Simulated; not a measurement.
# Optical spectrum of Ga2SeO (model structure), level by level

Aim: to see which settings the spectrum of Ga2SeO (model structure) depends on, and what each costs. The cell was made here by substitution or stacking, whether or not such a phase is known.

Method: DFT, PBE, plane-wave PAW, default files, scalar-relativistic, independent-particle optical response without local fields.

Report form: the programs' logs are mostly left out.

## 1. Starting point

The cell holds 4 atoms: 1 Se, 2 Ga and 1 O. Cell: a = 3.448 Å, b = 3.448 Å, c = 32.521 Å, α = 90.0°, β = 90.0°, γ = 120.0°. All S replaced by O in a single layer of Ga2SeS. Vacuum lies along c. The height across the vacuum is the one that the program set for its solve, not the one typed.

## 2. Relaxation

The structure was built or cut out here, so it is relaxed before any spectrum is computed.

This step: DFT, PBE, plane-wave PAW, default files, scalar-relativistic, relaxation.

Input file input.yaml:

```yaml
crystal:
  lattice:
    - [3.44825111, 0.0, 0.0]
    - [-1.72412556, 2.98627306, 0.0]
    - [0.0, 0.0, 20.71316188]
  atoms:
    - { symbol: Se, position: [0.0, 0.0, 0.39474257] }
    - { symbol: Ga, position: [0.66666667, 0.33333333, 0.55916283] }
    - { symbol: Ga, position: [0.66666667, 0.33333333, 0.44870689] }
    - { symbol: O, position: [0.0, 0.0, 0.60525743] }
  periodic: [true, true, false]
kpoints:
  mp_grid: { grid: [9, 9, 1] }
scf:
  occupations: { method: fermi_dirac, width: 0.05 }
hamiltonian:
  xc: pbe
  pseudopotentials: { kind: paw }
output:
  forces: true
  stress: true
relax:
  f_tol: 0.02
  max_steps: 50
  cell: {}
```

Run with:

```sh
$ dft run input.yaml --threads 4 --pin off --max-ram 8192MiB --backend cpu --events-out ev --progress --plain --runs-dir out
```

Wall time 13 s (4 threads of Intel Xeon Platinum 8488C (Sapphire Rapids), shared host); peak memory 0.7 GiB; 44 s of CPU time.

With the open boundary the program solves in a cell lengthened to 32.5 Å along the normal; volumes below are of that cell.

The steps of the relaxation:

```
step  energy less that of the first step (eV)  largest force component (eV/Å)  volume (Å³)
   1                                   0.0000                          4.4941       334.88
   2                                  -0.9691                          0.8673       340.96
   3                                  -1.0082                          0.1734       337.01
   4                                  -1.0098                          0.0293       337.41
   5                                  -1.0098                          0.0018       337.66
  6*                                  -1.0107                          0.0018       337.66
```

Relaxation steps marked * repeat the geometry before them on a plane-wave basis chosen anew for their cell, so energy and pressure can jump there.

The run keeps the 6 symmetry operations that it works with, so distortions that break them were not tested.

```
cell as run  before  after  change
      a (Å)   3.448  3.463  +0.4 %
      b (Å)   3.448  3.463  +0.4 %
```

The atoms that moved most (Å, along periodic axes as changes of fractional coordinates times the final cell, across vacuum about the mean position):

```
atom     dx     dy      dz  length
 Ga2  0.000  0.000   0.260   0.260
  O4  0.000  0.000  -0.172   0.172
 Se1  0.000  0.000  -0.149   0.149
 Ga3  0.000  0.000   0.061   0.061
```

Final coordinates:

```cif
data_structure
_symmetry_space_group_name_H-M 'P 1'
_symmetry_Int_Tables_number 1
_cell_length_a 3.4625
_cell_length_b 3.4625
_cell_length_c 32.5209
_cell_angle_alpha 90.000
_cell_angle_beta 90.000
_cell_angle_gamma 120.000
_cell_volume 337.66
loop_
_atom_site_label
_atom_site_type_symbol
_atom_site_fract_x
_atom_site_fract_y
_atom_site_fract_z
_atom_site_occupancy
Se1 Se 0.00000 0.00000 0.24683 1
Ga2 Ga 0.66667 0.33333 0.36414 1
Ga3 Ga 0.66667 0.33333 0.28766 1
O4 O 0.00000 0.00000 0.38022 1
```

The relaxation ends with a largest force component of 0.0018 eV/Å.

## 3. Spectrum

With the density converged, the vertical transitions are summed over the zone.

This step: DFT, PBE, plane-wave PAW, default files, scalar-relativistic, independent-particle optical response without local fields.

Input file input.yaml:

```yaml
crystal:
  lattice:
    - [3.4625296374, 2.9e-09, 0.0]
    - [-1.7312648212, 2.9986386259, 0.0]
    - [0.0, 0.0, 32.5208567467]
  atoms:
    - { symbol: Se, position: [0.0, 0.0, 0.2468333217] }
    - { symbol: Ga, position: [0.6666666667, 0.3333333333, 0.3641412791] }
    - { symbol: Ga, position: [0.6666666667, 0.3333333333, 0.2876597779] }
    - { symbol: O, position: [0.0, 0.0, 0.3802166328] }
  periodic: [true, true, false]
kpoints:
  mp_grid: { grid: [9, 9, 1] }
scf:
  occupations: { method: fixed }
hamiltonian:
  xc: pbe
  pseudopotentials: { kind: paw }
output:
  optics:
    e_range: [0, 10]
    de: 0.05
    sigma: 0.15
    nscf_kmesh: { grid: [15, 15, 1] }
    bands: { spectra_wanted_up_to: 10 }
```

Run time: 35 s. Hardware: 4 threads; peak memory 1.3 GiB; 2.2 min of CPU time.

Numbers from this step:

```
static polarisability along x                         : 5.145 Å
onset (0.5 % absorbance, or the direct gap if higher) : 0.4448 eV
strongest absorbance peak                             : 5.688 eV
peak absorbance                                       : 22.67 %
least direct gap on the mesh                          : 0.3917 eV
bands summed                                          : 57
spectra valid up to                                   : 15.61 eV
program's estimate of the k-sum error in Im epsilon   : 0.04 %
electrons in the f-sum                                : 14.87
```

The absorbance of the free sheet, E ∥ x or y has structure finer than the step of the table below, so its rows give means over 0.5 eV, whole bins alone (the curve runs from 0 to 10 eV). Peaks (eV: height): 2.90: 8.12, 4.40: 21.6, 5.70: 22.6, 6.50: 19.0.

Absorbance of the free sheet, E ∥ x or y against photon energy; means over each step:

```
photon energy (eV)  absorbance of the free sheet, E ∥ x or y (%)
               0.5                                         0.391
               1.0                                         0.192
               1.5                                         0.132
               2.0                                         0.294
               2.5                                          3.43
               3.0                                          7.11
               3.5                                          5.00
               4.0                                          11.5
               4.5                                          18.7
               5.0                                          12.4
               5.5                                          17.0
               6.0                                          17.6
               6.5                                          17.6
               7.0                                          16.6
               7.5                                          14.1
               8.0                                          9.28
               8.5                                          10.1
               9.0                                          8.36
               9.5                                          7.58
```

## 4. Spin-orbit coupling

Spin-orbit coupling splits p, d and f bands, most on heavy atoms, and doubles the states to solve for.

This step: DFT, PBE, plane-wave PAW, default files, with spin-orbit coupling, independent-particle optical response without local fields.

Edit input.yaml of step 3 so:

```diff
@@ -17,3 +17,6 @@
   xc: pbe
-  pseudopotentials: { kind: paw }
+  pseudopotentials: { kind: paw_fr }
+magnetization:
+  noncollinear: true
+  spin_orbit: true
 output:
```

Run time: 5.4 min. Hardware: 4 threads; peak memory 3.2 GiB.

This step gave:

* static polarisability along x: 5.797 Å
* onset (0.5 % absorbance, or the direct gap if higher): 2.151 eV
* strongest absorbance peak: 5.673 eV
* peak absorbance: 22.56 %
* least direct gap on the mesh: 0.2655 eV
* bands summed: 113
* spectra valid up to: 15.59 eV
* electrons in the f-sum: 14.84

The runs together. The absorbance of the free sheet by photon energy; read off at these points:

```
photon energy (eV)  base run (%)  spin-orbit coupling (%)
             0.000             0                        0
             0.250        0.0528                    0.206
             0.500         0.576                    0.449
             0.750         0.307                    0.411
             1.000         0.178                    0.251
             1.250         0.142                    0.200
             1.500         0.130                    0.183
             1.750         0.129                    0.182
             2.000         0.146                    0.214
             2.250          1.29                     1.33
             2.500          3.24                     3.29
             2.750          6.35                     6.41
             2.900          8.12                     7.74
             3.000          7.70                     7.44
             3.250          5.33                     5.45
             3.500          4.12                     4.24
             3.750          7.95                     8.18
             4.000          9.65                     9.59
             4.250          19.0                     18.9
             4.400          21.6                     21.0
             4.500          20.1                     20.0
             4.750          13.4                     13.5
             5.000          11.9                     11.9
             5.250          12.7                     12.5
             5.500          16.3                     17.0
             5.650          22.4                     22.4
             5.700          22.6                     22.4
             5.750          22.1                     21.7
             6.000          17.6                     16.9
             6.250          14.4                     15.3
             6.500          19.0                     18.2
             6.750          17.5                     17.6
             7.000          16.7                     16.7
             7.250          15.5                     15.3
             7.500          14.8                     15.0
             7.750          10.8                     10.8
             8.000          8.59                     8.42
             8.250          10.3                     10.4
             8.350          11.0                     11.0
             8.500          10.3                     10.3
             8.750          8.88                     8.94
             9.000          8.15                     8.23
             9.250          8.50                     8.50
             9.500          7.29                     7.34
             9.750          7.09                     7.08
            10.000          7.22                     7.27
```

The static polarisability goes from 5.15 to 5.80 Å, the least direct gap goes from 0.392 to 0.266 eV, the onset goes from 0.445 to 2.15 eV and the strongest peak goes from 5.69 to 5.67 eV, at 9.2 times the base run's time.

## 5. Outcome

```yaml
static_polarisability_along_x: 5.15 Å
onset_0p5_absorbance_or_the_direct_gap_if_higher: 0.445 eV
strongest_absorbance_peak: 5.69 eV
peak_absorbance: 22.7 %
```

What this shows: The static polarisability moves in “spin-orbit coupling” (+13 %). In the base run the highest peak of the absorbance is 22.7 % of normally incident light, at 5.69 eV (E ∥ x, up to 10 eV). Excitons and phonon-assisted transitions are missing, and so are local fields; PBE gaps are as a rule too small, which pulls the onset down and the polarisability up. In the base run ε includes the program's bounded estimate of what the bands above those summed add. In the base run the cell is 32.5 Å high, and the in-plane polarisability is (ε − 1) times that height over 4π; a run in another cell uses its own height.

[Logs are printed without paths, hosts, clocks, repeated set-up lines and the standing remarks that a program may print on its own settings, such as how far it seeks lower states.]

[Hosts, paths, dates, database ids (printed as entryN), source tags and the programs' standing remarks are cut or masked in the printed files.]
